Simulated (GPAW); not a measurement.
# BN (P6_3mc): changed settings of a GW run in GPAW

A base run on BN (P6_3mc), then changed inputs.

Main program and level: GPAW 26.7.0; PBE and many-body steps on it, plane waves.

This is a report of a sequence of runs, with most program output left out.

The database entry behind the starting cell has ideal inner coordinates that were not refined, so it need not match the best structure at ambient conditions.

**1. Starting point**

The structure is hexagonal, space group P6_3mc (No. 186). The conventional cell has a = 2.536 Å, b = 2.536 Å, c = 4.199 Å, α = 90.00°, β = 90.00°, γ = 120.00°. Nearest to B lie 4 N at 1.56 to 1.57 Å. Nearest to N lie 4 B at 1.56 to 1.57 Å. Farther neighbours and most contacts between anions are not listed.

Structure file:

```cif
data_structure
_symmetry_space_group_name_H-M 'P 1'
_symmetry_Int_Tables_number 1
_cell_length_a 2.5360
_cell_length_b 2.5360
_cell_length_c 4.1990
_cell_angle_alpha 90.000
_cell_angle_beta 90.000
_cell_angle_gamma 120.000
_cell_volume 23.39
loop_
_atom_site_label
_atom_site_type_symbol
_atom_site_fract_x
_atom_site_fract_y
_atom_site_fract_z
_atom_site_occupancy
B1 B 0.66667 0.33333 0.00000 1
B2 B 0.33333 0.66667 0.50000 1
N3 N 0.66667 0.33333 0.37500 1
N4 N 0.33333 0.66667 0.87500 1
```

The cell and positions come from the Crystallography Open Database and are kept as given unless a step says otherwise. This is not the form that BN usually takes at ambient conditions.

**2. Base**

This step: GPAW 26.7.0; G0W0 on PBE, plane waves, PAW.

Now the one-shot GW correction: screening in the RPA, then the self-energy of the levels asked for.

run.py reads:

```python
import json
import numpy as np
from gpaw.mpi import world
from gpaw.response.g0w0 import G0W0

gw = G0W0('full.gpw',
    filename='gw',
    kpts=[0, 4, 14],
    bands=(6, 10),
    ecut=48,
    nbands=17,
    integrate_gamma='WS',
    ppa=True)
gw.calculate()
res = {mode: {k: v for k, v in r.items() if k != 'sigma_eskwn'}
       for mode, r in gw.all_results.items()}

if world.rank == 0:
    with open('result.json', 'w') as f:
        json.dump(res, f, default=lambda x: x.tolist())
```

On the command line:

```bash
> mpirun -n 4 gpaw python run.py
```

Elapsed: 10 s, on 4 MPI ranks of Arm Neoverse V2, shared host; peak memory 1.1 GiB; 40 s of CPU time.

Numbers from this step:

```
G0W0 gap on the points computed              : 6.809 eV
least direct G0W0 gap on the computed points : 10.63 eV
Z at the valence top                         : 0.8427
Z at the conduction bottom                   : 0.8713
starting gap on the mesh                     : 5.175 eV
k of the valence top                         : 0, 0, 0
k of the conduction bottom                   : 0.3333, 0.3333, 0
```

The gap on the mesh goes from 5.18 eV to 6.81 eV, a correction of +1.63 eV.

**3. Low response cutoff**

Changes to run.py since step 2:

```diff
@@ -9,4 +9,4 @@
     bands=(6, 10),
-    ecut=48,
-    nbands=17,
+    ecut=20,
+    nbands=27,
     integrate_gamma='WS',
```

On the command line:

```bash
> mpirun -n 4 gpaw python run.py
```

Run time: 13 s. Hardware: 4 MPI ranks; peak memory 1.1 GiB.

Numbers from this step:

```
G0W0 gap on the points computed              : 6.646 eV
least direct G0W0 gap on the computed points : 10.57 eV
Z at the valence top                         : 0.8641
Z at the conduction bottom                   : 0.8705
starting gap on the mesh                     : 5.175 eV
k of the valence top                         : 0, 0, 0
k of the conduction bottom                   : 0.3333, 0.3333, 0
```

**4. Response cutoff of 2 eV**

Changes to run.py since step 3:

```diff
@@ -9,4 +9,4 @@
     bands=(6, 10),
-    ecut=20,
-    nbands=27,
+    ecut=2,
+    nbands=28,
     integrate_gamma='WS',
```

On the command line:

```bash
> mpirun -n 4 gpaw python run.py
```

The job ended after 13 s (4 MPI ranks; peak memory 0.91 GiB).

The run stopped with an error after 13 s.

The program's words: ValueError: zero-size array to reduction operation maximum which has no identity

The fault put into this input: response cutoff of 2 eV.

**5. The runs together**

Times are wall times on 4 MPI ranks of Arm Neoverse V2, shared host, good to a factor of about two.

| run | mesh | bands | screening cutoff (eV) | DFT gap (eV) | gap on the mesh (eV) | direct (eV) | time |
| --- | --- | --- | --- | --- | --- | --- | --- |
| base | 6×6×4 | 17 | 48 | 5.175 | 6.809 | 10.629 | 10 s |
| low response cutoff | 6×6×4 | 27 | 20 | 5.175 | 6.646 | 10.574 | 13 s |

**6. Summary of results**

```yaml
base: 6.809 eV
low_response_cutoff: 6.646 eV
known_limits: not at the basis limit; coarse k mesh
```

In words: Low response cutoff: −0.163 eV against base (keys changed: ecut_chi and nbands; the shift is their joint effect). Bands and cutoff are finite, so the gap is not at the basis limit. The miss can reach some tenths of an eV and take either sign; the mesh is an error of its own. These stock PAW sets were not made for GW. In the G0W0 runs levels were corrected at 3 k points alone, so a gap called «on the mesh» is the least over those, and an edge elsewhere would be missed. The 6×6×4 mesh is coarse for this cell, which bears on the long-range parts of exchange and screening.

[Paths, hosts, dates, memory and timing lines, banners, echoed tables and standing remarks are left out of the program output.]

[Logs are printed without paths, hosts, clocks, repeated set-up lines and the standing remarks that a program may print on its own settings, such as how far it seeks lower states.]

[Runs of the session that timed out or met a known fault of the program may be left out.]

[Hosts, paths, dates, database ids (printed as entryN), source tags and the programs' standing remarks are cut or masked in the printed files.]
